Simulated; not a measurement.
# Dielectric function and optical constants of NaTcO4

Wanted: where NaTcO4 starts to absorb, how strongly, and its refractive index.

Calculated with an electronic-structure code; DFT, PBE, plane-wave PAW, default files, scalar-relativistic, independent-particle optical response without local fields.

This is a report of a sequence of runs, with most program output left out.

**1. Starting point**

The structure is tetragonal, space group I4_1/a (No. 88). The conventional cell has a = 5.295 Å, b = 5.295 Å, c = 11.747 Å, α = 90.00°, β = 90.00°, γ = 90.00°. Tc has 4 O at 1.72 Å nearest. Nearest to Na lie 8 O at 2.51 to 2.60 Å. Nearest to O lie 1 Tc at 1.72 Å and 2 Na at 2.51 to 2.60 Å. Farther neighbours and most contacts between anions are not listed.

**2. Ground state and bands**

The self-consistent density comes first; it also tells whether there is a gap, which decides the occupations and the need for a Drude term.

This step: DFT, PBE, plane-wave PAW, default files, scalar-relativistic, ground state.

The input, input.yaml:

```yaml
crystal:
  lattice:
    - [-2.64725, 2.64725, 5.8735]
    - [2.64725, -2.64725, 5.8735]
    - [2.64725, 2.64725, -5.8735]
  atoms:
    - { symbol: Tc, position: [0.5, 0.5, 0.0] }
    - { symbol: Tc, position: [0.25, 0.75, 0.5] }
    - { symbol: Na, position: [0.0, 0.0, 0.0] }
    - { symbol: Na, position: [0.75, 0.25, 0.5] }
    - { symbol: O, position: [0.56803, 0.96157, 0.86484] }
    - { symbol: O, position: [0.45319, 0.81803, 0.10646] }
    - { symbol: O, position: [0.09673, 0.70319, 0.13516] }
    - { symbol: O, position: [0.71157, 0.34673, 0.89354] }
    - { symbol: O, position: [0.18197, 0.28843, 0.63516] }
    - { symbol: O, position: [0.29681, 0.43197, 0.39354] }
    - { symbol: O, position: [0.65327, 0.54681, 0.36484] }
    - { symbol: O, position: [0.03843, 0.90327, 0.60646] }
kpoints:
  mp_grid: { grid: [6, 6, 6] }
  band_path:
    path:
      - [[0.0, 0.0, 0.0], [0.5, -0.5, 0.0], [0.5, -0.5, 0.10157012], [0.30078506, -0.30078506, 0.30078506], [0.0, 0.0, 0.0], [0.5, 0.5, -0.5], [0.69921494, 0.30078506, -0.30078506], [0.5, 0.0, 0.0], [0.75, -0.25, -0.25], [0.89842988, 0.10157012, -0.5], [0.5, 0.5, -0.5]]
      - [[0.5, -0.5, 0.0], [0.75, -0.25, -0.25]]
    npoints: 5
scf:
  occupations: { method: fermi_dirac, width: 0.05 }
  n_extra_bands: 16
hamiltonian:
  xc: pbe
  pseudopotentials: { kind: paw }
output:
  forces: true
  stress: true
  populations: true
  write_bands: true
```

On the command line:

```bash
$ dft run input.yaml --threads 4 --pin off --max-ram 8192MiB --backend cpu --events-out ev --progress --plain --runs-dir out
```

Elapsed: 16 s, on 4 threads of AMD EPYC 7R13 (Zen 3), shared host; peak memory 1.1 GiB.

Read-outs, printed or worked out from the files:

* free energy: -18308.7394 eV
* Fermi energy: 5.466 eV
* gap by band count: 2.889 eV
* electrons: 96
* symmetry operations: 8
* pressure: 3.671 GPa
* gap on the k-mesh: 2.889 eV
* volume: 164.6 Å³
* gap on the path: 2.889 eV
* least direct gap on the path: 2.889 eV

There is a gap, 2.89 eV on the path, so no carriers' term is needed. The cell is left with a pressure of 3.7 GPa and forces up to 0.29 eV/Å, as it stands unrelaxed at this level.

The electronic bands at the labelled points (eV, zero at the Fermi level; v1 is the highest filled band, c1 the lowest empty one):

| point | v4 | v3 | v2 | v1 | c1 | c2 | c3 | c4 |
| --- | --- | --- | --- | --- | --- | --- | --- | --- |
| Γ | -2.23 | -1.68 | -1.49 | -1.49 | 1.40 | 1.68 | 2.20 | 2.21 |
| 0.60 of the way | -1.96 | -1.96 | -1.87 | -1.60 | 1.73 | 1.93 | 2.11 | 2.24 |
| X | -1.92 | -1.92 | -1.84 | -1.84 | 1.98 | 1.98 | 2.16 | 2.16 |
| 0.60 of the way | -2.00 | -1.90 | -1.82 | -1.78 | 1.97 | 1.97 | 2.15 | 2.16 |
| Y | -2.00 | -1.89 | -1.80 | -1.73 | 1.96 | 1.96 | 2.13 | 2.15 |
| 0.60 of the way | -1.94 | -1.91 | -1.71 | -1.63 | 1.77 | 1.96 | 2.07 | 2.09 |
| S | -1.95 | -1.82 | -1.66 | -1.65 | 1.71 | 1.97 | 2.06 | 2.06 |
| 0.40 of the way | -1.95 | -1.90 | -1.69 | -1.61 | 1.62 | 1.89 | 2.12 | 2.19 |
| Γ | -2.23 | -1.68 | -1.49 | -1.49 | 1.40 | 1.68 | 2.20 | 2.21 |
| 0.40 of the way | -1.98 | -1.61 | -1.53 | -1.53 | 1.43 | 1.70 | 2.11 | 2.16 |
| Z | -1.70 | -1.70 | -1.64 | -1.64 | 1.64 | 1.64 | 1.99 | 1.99 |
| 0.40 of the way | -1.75 | -1.70 | -1.65 | -1.62 | 1.67 | 1.71 | 2.00 | 2.02 |
| S1 | -1.95 | -1.82 | -1.66 | -1.65 | 1.71 | 1.97 | 2.06 | 2.06 |
| 0.60 of the way | -2.01 | -1.81 | -1.75 | -1.64 | 1.70 | 2.00 | 2.05 | 2.11 |
| N | -1.94 | -1.92 | -1.74 | -1.64 | 1.69 | 2.01 | 2.06 | 2.12 |
| 0.40 of the way | -1.98 | -1.89 | -1.81 | -1.64 | 1.78 | 2.02 | 2.05 | 2.16 |
| P | -1.94 | -1.94 | -1.83 | -1.83 | 1.98 | 1.98 | 2.16 | 2.16 |
| 0.40 of the way | -1.98 | -1.91 | -1.84 | -1.80 | 1.96 | 1.99 | 2.14 | 2.17 |
| Y1 | -2.00 | -1.89 | -1.80 | -1.73 | 1.96 | 1.96 | 2.13 | 2.15 |
| 0.40 of the way | -1.78 | -1.77 | -1.71 | -1.64 | 1.81 | 1.83 | 2.07 | 2.07 |
| Z | -1.70 | -1.70 | -1.64 | -1.64 | 1.64 | 1.64 | 1.99 | 1.99 |
| jump to X | -1.92 | -1.92 | -1.84 | -1.84 | 1.98 | 1.98 | 2.16 | 2.16 |
| 0.60 of the way | -1.93 | -1.93 | -1.83 | -1.83 | 1.98 | 1.98 | 2.16 | 2.16 |
| P | -1.94 | -1.94 | -1.83 | -1.83 | 1.98 | 1.98 | 2.16 | 2.16 |

**3. Spectrum**

The spectrum is a sum over vertical transitions between filled and empty bands at the fixed density, so many empty bands are needed.

This step: DFT, PBE, plane-wave PAW, default files, scalar-relativistic, independent-particle optical response without local fields.

input.yaml, the sections that differ from step 2:

```yaml
kpoints:
  mp_grid: { grid: [6, 6, 6] }
scf:
  occupations: { method: fixed }
output:
  optics:
    e_range: [0, 14]
    de: 0.05
    sigma: 0.1
    nscf_kmesh: { grid: [6, 6, 6] }
    bands: { spectra_wanted_up_to: 14 }
# crystal, hamiltonian: as in step 2
```

It took 87 s on 4 threads; peak memory 2.5 GiB.

Read-outs, printed or worked out from the files:

- electronic dielectric constant ε∞, mean over x, y and z (by symmetry where fewer were run): 5.087
- absorption onset, first axis (α over 10⁴ cm⁻¹, or the direct gap if that lies higher): 3.159 eV
- main peak of Im epsilon, first axis: 3.768 eV
- centre of weight of the strongest loss peak in the window: 8.766 eV
- photocurrent from vertical transitions in a film 500 nm thick on a perfect mirror (two passes), AM1.5G, no front reflection, all carriers collected: 1.330 mA/cm²
- least direct gap on the mesh: 2.889 eV
- bands summed: 97
- spectra valid up to: 23.84 eV
- program's estimate of the k-sum error in Im epsilon: 0.16 %
- electrons in the f-sum: 43.63

Im ε against photon energy; read off at these points:

| photon energy (eV) | E ∥ x or y | E ∥ z |
| --- | --- | --- |
| 2.750 | 5.8e-5 | 3.9e-5 |
| 3.000 | 0.0162 | 0.0213 |
| 3.250 | 0.827 | 2.22 |
| 3.500 | 3.81 | 9.12 |
| 3.750 | 11.4 | 8.06 |
| 4.000 | 8.73 | 6.82 |
| 4.250 | 6.32 | 5.79 |
| 4.500 | 5.89 | 4.74 |
| 4.750 | 2.79 | 2.76 |
| 5.000 | 1.88 | 1.57 |
| 5.250 | 2.13 | 2.04 |
| 5.500 | 2.19 | 2.36 |
| 5.750 | 3.09 | 4.46 |
| 6.000 | 3.27 | 4.41 |
| 6.250 | 3.72 | 2.74 |
| 6.500 | 4.00 | 3.91 |
| 6.750 | 5.88 | 4.36 |
| 7.000 | 6.99 | 4.75 |
| 7.250 | 6.88 | 3.88 |
| 7.450 | 8.74 | 5.45 |
| 7.500 | 8.73 | 5.87 |
| 7.650 | 7.38 | 6.60 |
| 7.750 | 6.31 | 6.24 |
| 8.000 | 5.58 | 5.14 |
| 8.250 | 2.90 | 3.28 |
| 8.500 | 0.730 | 2.54 |
| 8.750 | 0.392 | 0.582 |
| 9.000 | 1.01 | 1.81 |
| 9.250 | 2.25 | 3.69 |
| 9.500 | 3.43 | 3.75 |
| 9.750 | 2.97 | 2.69 |
| 10.000 | 2.76 | 2.13 |
| 10.250 | 2.01 | 1.97 |
| 10.500 | 1.61 | 1.48 |
| 10.750 | 0.954 | 1.41 |
| 11.000 | 0.679 | 0.982 |
| 11.250 | 0.693 | 0.925 |
| 11.500 | 0.807 | 0.953 |
| 11.750 | 0.865 | 0.982 |
| 12.000 | 0.917 | 1.03 |
| 12.250 | 0.939 | 1.07 |
| 12.500 | 0.964 | 1.05 |
| 12.750 | 1.00 | 0.968 |
| 13.000 | 1.01 | 0.893 |
| 13.250 | 0.999 | 0.932 |
| 13.500 | 0.981 | 0.875 |
| 13.750 | 1.02 | 0.978 |
| 14.000 | 1.03 | 1.14 |

The Re ε by photon energy:

| photon energy (eV) | E ∥ x or y | E ∥ z |
| --- | --- | --- |
| 0.0 | 5.11 | 5.05 |
| 0.5 | 5.14 | 5.08 |
| 1.0 | 5.26 | 5.20 |
| 1.5 | 5.47 | 5.43 |
| 2.0 | 5.83 | 5.83 |
| 2.5 | 6.50 | 6.59 |
| 3.0 | 8.05 | 8.66 |
| 3.5 | 11.8 | 8.56 |
| 4.0 | 3.53 | 3.34 |
| 4.5 | 0.958 | 1.52 |
| 5.0 | 2.30 | 2.38 |
| 5.5 | 3.91 | 4.46 |
| 6.0 | 4.25 | 2.51 |
| 6.5 | 4.96 | 3.87 |
| 7.0 | 3.23 | 2.66 |
| 7.5 | 0.405 | 2.94 |
| 8.0 | -2.31 | -1.55 |
| 8.5 | -1.81 | -2.28 |
| 9.0 | 1.38 | 2.12 |
| 9.5 | 0.826 | -0.0883 |
| 10.0 | -0.550 | -0.457 |
| 10.5 | -0.772 | -0.261 |
| 11.0 | -0.0362 | 0.0557 |
| 11.5 | 0.607 | 0.534 |
| 12.0 | 0.778 | 0.761 |
| 12.5 | 0.910 | 0.752 |
| 13.0 | 0.940 | 0.907 |
| 13.5 | 1.01 | 1.08 |
| 14.0 | 1.11 | 1.26 |

The reflectivity at normal incidence has structure finer than the step of the table below, so its rows give means over 0.5 eV, whole bins alone (the curve runs from 0 to 14 eV). Peaks (eV: height): E ∥ x or y 3.75: 38.7, 8.45: 70.2, 10.65: 33.8; E ∥ z 3.45: 35.5, 5.90: 22.7, 8.05: 39.5, 8.60: 57.2, 9.60: 28.7.

Reflectivity at normal incidence against photon energy; means over each step:

| photon energy (eV) | E ∥ x or y (%) | E ∥ z (%) |
| --- | --- | --- |
| 0.5 | 15.1 | 14.9 |
| 1.0 | 15.4 | 15.3 |
| 1.5 | 16.1 | 16.0 |
| 2.0 | 17.2 | 17.2 |
| 2.5 | 19.1 | 19.4 |
| 3.0 | 23.3 | 25.1 |
| 3.5 | 32.6 | 34.0 |
| 4.0 | 35.1 | 29.8 |
| 4.5 | 27.4 | 23.4 |
| 5.0 | 12.2 | 11.4 |
| 5.5 | 14.9 | 17.1 |
| 6.0 | 18.9 | 20.4 |
| 6.5 | 22.3 | 18.6 |
| 7.0 | 28.9 | 22.0 |
| 7.5 | 37.9 | 26.8 |
| 8.0 | 46.9 | 35.7 |
| 8.5 | 62.3 | 39.4 |
| 9.0 | 7.97 | 9.73 |
| 9.5 | 19.2 | 25.9 |
| 10.0 | 27.5 | 25.6 |
| 10.5 | 31.6 | 22.6 |
| 11.0 | 19.3 | 15.9 |
| 11.5 | 5.84 | 7.36 |
| 12.0 | 4.97 | 6.07 |
| 12.5 | 4.82 | 6.06 |
| 13.0 | 4.95 | 4.49 |
| 13.5 | 4.55 | 3.85 |

The loss function −Im 1/ε at q → 0 has structure finer than the step of the table below, so its rows give means over 0.5 eV, whole bins alone (the curve runs from 0 to 14 eV). Peaks (eV: height): E ∥ x or y 8.75: 2.43, 11.05: 1.51; E ∥ z 4.80: 0.305, 8.70: 1.64, 11.05: 1.02.

Loss function −Im 1/ε at q → 0 against energy loss; means over each step:

| energy loss (eV) | E ∥ x or y | E ∥ z |
| --- | --- | --- |
| 2.5 | 0 | 0 |
| 3.0 | 0.00113 | 0.00208 |
| 3.5 | 0.0269 | 0.0557 |
| 4.0 | 0.0983 | 0.122 |
| 4.5 | 0.201 | 0.216 |
| 5.0 | 0.225 | 0.207 |
| 5.5 | 0.114 | 0.103 |
| 6.0 | 0.113 | 0.169 |
| 6.5 | 0.103 | 0.142 |
| 7.0 | 0.118 | 0.165 |
| 7.5 | 0.121 | 0.145 |
| 8.0 | 0.148 | 0.204 |
| 8.5 | 0.438 | 0.492 |
| 9.0 | 0.661 | 0.346 |
| 9.5 | 0.293 | 0.278 |
| 10.0 | 0.359 | 0.437 |
| 10.5 | 0.548 | 0.620 |
| 11.0 | 1.24 | 0.927 |
| 11.5 | 0.832 | 0.794 |
| 12.0 | 0.633 | 0.631 |
| 12.5 | 0.552 | 0.619 |
| 13.0 | 0.525 | 0.558 |
| 13.5 | 0.488 | 0.453 |

Table of refractive index n and extinction k by photon energy:

| photon energy (eV) | n, E ∥ x or y | k, E ∥ x or y | n, E ∥ z | k, E ∥ z |
| --- | --- | --- | --- | --- |
| 0.0 | 2.26 | 0 | 2.25 | 0 |
| 0.5 | 2.27 | 0 | 2.25 | 0 |
| 1.0 | 2.29 | 0 | 2.28 | 0 |
| 1.5 | 2.34 | 0 | 2.33 | 0 |
| 2.0 | 2.42 | 0 | 2.41 | 0 |
| 2.5 | 2.55 | 0 | 2.57 | 0 |
| 3.0 | 2.84 | 0.00285 | 2.94 | 0.00361 |
| 3.5 | 3.48 | 0.548 | 3.24 | 1.40 |
| 4.0 | 2.54 | 1.72 | 2.34 | 1.46 |
| 4.5 | 1.86 | 1.58 | 1.80 | 1.32 |
| 5.0 | 1.62 | 0.579 | 1.62 | 0.486 |
| 5.5 | 2.05 | 0.535 | 2.18 | 0.541 |
| 6.0 | 2.19 | 0.746 | 1.95 | 1.13 |
| 6.5 | 2.38 | 0.840 | 2.16 | 0.903 |
| 7.0 | 2.34 | 1.49 | 2.01 | 1.18 |
| 7.5 | 2.14 | 2.04 | 2.18 | 1.35 |
| 8.0 | 1.37 | 2.04 | 1.38 | 1.86 |
| 8.5 | 0.266 | 1.37 | 0.752 | 1.69 |
| 9.0 | 1.24 | 0.407 | 1.57 | 0.578 |
| 9.5 | 1.48 | 1.16 | 1.35 | 1.39 |
| 10.0 | 1.06 | 1.30 | 0.929 | 1.15 |
| 10.5 | 0.713 | 1.13 | 0.788 | 0.939 |
| 11.0 | 0.567 | 0.598 | 0.721 | 0.681 |
| 11.5 | 0.899 | 0.449 | 0.902 | 0.529 |
| 12.0 | 0.995 | 0.461 | 1.01 | 0.510 |
| 12.5 | 1.06 | 0.456 | 1.01 | 0.520 |
| 13.0 | 1.08 | 0.470 | 1.04 | 0.428 |
| 13.5 | 1.10 | 0.445 | 1.11 | 0.393 |
| 14.0 | 1.15 | 0.450 | 1.22 | 0.468 |

At chosen wavelengths:

| wavelength (nm) | n xy | k xy | R (%) xy | 1/α xy | n z | k z | R (%) z | 1/α z |
| --- | --- | --- | --- | --- | --- | --- | --- | --- |
| 1064 | 2.31 | 0.000 | 15.6 | over 1 mm | 2.29 | 0.000 | 15.4 | over 1 mm |
| 800 | 2.34 | 0.000 | 16.2 | over 1 mm | 2.34 | 0.000 | 16.0 | over 1 mm |
| 633 | 2.41 | 0.000 | 17.1 | over 1 mm | 2.41 | 0.000 | 17.0 | over 1 mm |
| 532 | 2.49 | 0.000 | 18.3 | over 1 mm | 2.50 | 0.000 | 18.4 | over 1 mm |
| 365 | 3.36 | 0.401 | 29.9 | 72 nm | 3.60 | 1.075 | 35.5 | 27 nm |
| 308 | 2.51 | 1.713 | 34.2 | 14 nm | 2.31 | 1.469 | 29.5 | 17 nm |
| 193 | 2.31 | 0.820 | 20.5 | 19 nm | 2.13 | 0.759 | 17.8 | 20 nm |

Rows near the edge hang on the gap, which this functional as a rule makes too small, and phonon-assisted absorption is left out.

Through 1 µm of it, D65 light comes out colourless, dimmed by reflection (x = 0.319, y = 0.337; 69 % transmitted).

The f-sum over the summed bands holds 43.6 of the cell's 96 electrons outside the frozen cores, 48 of which lie in bands more than 12 eV below the Fermi level, whose transitions come at higher energies. Up to 14 eV the strength has a mean oscillator energy of 6.5 eV, and these transitions give 85 % of ε∞ − 1 along x; the rest comes from higher ones.

**4. Static response with local fields**

A static field by perturbation theory: the induced potential is included, and the Born charges come with it.

This step: DFT, PBE, plane-wave PAW, default files, scalar-relativistic, static field response by perturbation theory with local fields.

Changes to input.yaml since step 3:

```diff
@@ -25,8 +25,2 @@
   pseudopotentials: { kind: paw }
-output:
-  optics:
-    e_range: [0, 14]
-    de: 0.05
-    sigma: 0.1
-    nscf_kmesh: { grid: [6, 6, 6] }
-    bands: { spectra_wanted_up_to: 14 }
+dielectric: {}
```

Wall time 4.1 min (4 threads); peak memory 4.7 GiB.

This step gave:

```
electronic dielectric constant ε∞, mean over x, y and z (by symmetry where fewer were run) : 3.168
```

ε∞ with local fields:

```
3.08 0.00 0.00
0.00 3.08 0.00
0.00 0.00 3.34
```

Diagonal elements. Born, by row:

| atom | Z*xx (e) | Z*yy (e) | Z*zz (e) |
| --- | --- | --- | --- |
| Tc1 | 3.125 | 3.125 | 3.966 |
| Tc2 | 3.125 | 3.125 | 3.966 |
| Na3 | 1.424 | 1.424 | 1.275 |
| Na4 | 1.424 | 1.424 | 1.275 |
| O5 | -0.901 | -1.374 | -1.31 |
| O6 | -1.374 | -0.901 | -1.31 |
| O7 | -0.901 | -1.374 | -1.31 |
| O8 | -1.374 | -0.901 | -1.31 |
| O9 | -0.901 | -1.374 | -1.31 |
| O10 | -1.374 | -0.901 | -1.31 |
| O11 | -0.901 | -1.374 | -1.31 |
| O12 | -1.374 | -0.901 | -1.31 |

The principal values of the ε∞ with local fields are 3.08, 3.08 and 3.34.

**5. What came out**

```json
{
 "gap on the path": "2.89 eV",
 "least direct gap on the path": "2.89 eV",
 "electronic dielectric constant ε∞, mean over x, y and z (by symmetry where fewer were run) (independent particles)": "5.09",
 "absorption onset, first axis (α over 10⁴ cm⁻¹, or the direct gap if that lies higher)": "3.16 eV",
 "main peak of Im epsilon, first axis": "3.77 eV",
 "centre of weight of the strongest loss peak in the window, first axis": "8.77 eV",
 "photocurrent from vertical transitions in a film 500 nm thick on a perfect mirror (two passes), AM1.5G, no front reflection, all carriers collected": "1.33 mA/cm²",
 "electronic dielectric constant ε∞, mean over x, y and z (by symmetry where fewer were run) (static response with local fields)": "3.17"
}
```

What this shows: At this level (PBE, independent particles) NaTcO4 has a mean ε∞ = 5.09 (3.17 with local fields) and n = 2.28 at 1550 nm (E ∥ x); absorption sets in near 3.2 eV, and Im ε peaks at 3.8 eV (E ∥ x). The gap on the path is direct, 2.89 eV. The absorption coefficient passes 10⁴ cm⁻¹ at 3.16 eV, inside the visible range. The strongest loss structure up to 14 eV has its centre of weight at 8.8 eV; a free-electron gas of the 43.6 electrons in the f-sum would put its plasmon at 19.1 eV. Distinct maxima of Im ε, read by a parabola through the highest points, lie at 3.77 eV (11), 6.99 eV (7.0), 7.47 eV (8.8) and 9.50 eV (3.4) for E ∥ x or y. The f-sum over the summed bands holds 43.6 of the cell's 96 electrons outside the frozen cores, 48 of which lie in bands more than 12 eV below the Fermi level, whose transitions come at higher energies. Up to 14 eV the strength has a mean oscillator energy of 6.5 eV, and these transitions give 85 % of ε∞ − 1 along x; the rest comes from higher ones. Through 1 µm of it, D65 light comes out colourless, dimmed by reflection (x = 0.319, y = 0.337; 69 % transmitted). With local fields and the functional's kernel the static response is 3.17 against 5.09 for independent particles (-38 %). In the base spectrum excitons and phonon-assisted transitions are missing, and so are local fields; PBE gaps are as a rule too small, which pulls the onset down and ε∞ up. In the base run ε includes the program's bounded estimate of what the bands above those summed add.

[Logs are printed without paths, hosts, clocks, repeated set-up lines and the standing remarks that a program may print on its own settings, such as how far it seeks lower states.]

[Hosts, paths, dates, database ids (printed as entryN), source tags and the programs' standing remarks are cut or masked in the printed files.]
